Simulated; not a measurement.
## Pnnm (COD entry) AlH3, size series (288 atoms): a reference run and its variants

The cell holds 288 atoms: 72 Al and 216 H. Its edges and angles: a = 16.142 Å, b = 14.711 Å, c = 11.550 Å, α = 90.0°, β = 90.0°, γ = 90.0°. It derives from AlH3 (Pnnm, COD entry), repeated 3×2×2. Pnnm (COD entry) AlH3 (cell 5.381, 7.356, 5.775, 90, 90, 90), 3 x 2 x 2 conventional cells; ideal positions.

Geometry: as built.

Reference run: Kohn-Sham DFT, PBE, PAW (set soft_2), plane waves, cutoff 420 eV, Γ point, fixed occupations.

* r.m.s. force component: 0.3648 eV/Å
* pressure: 0.2402 GPa
* gap (highest filled to lowest empty level): 3.339 eV
* SCF cycles: 7
* time: 48 s on 4 threads of Arm Neoverse V2, shared host

Variants, in no order:
A. functional RPBE
B. support functions low
C. cutoff 350 eV

Q: Order the variants from the smallest to the largest r.m.s. change of the forces.

B, C, A.

```
                 variant  Δ force, r.m.s. (meV/Å)  share of r.m.s. force (%)
B. support functions low                    0.648                      0.178
        C. cutoff 350 eV                     1.12                      0.306
      A. functional RPBE                     8.33                       2.28
```

[Logs are printed without paths, hosts, clocks, repeated set-up lines and the standing remarks that a program may print on its own settings, such as how far it seeks lower states.]

[Hosts, paths, dates, database ids (printed as entryN), source tags and the programs' standing remarks are cut or masked in the printed files.]
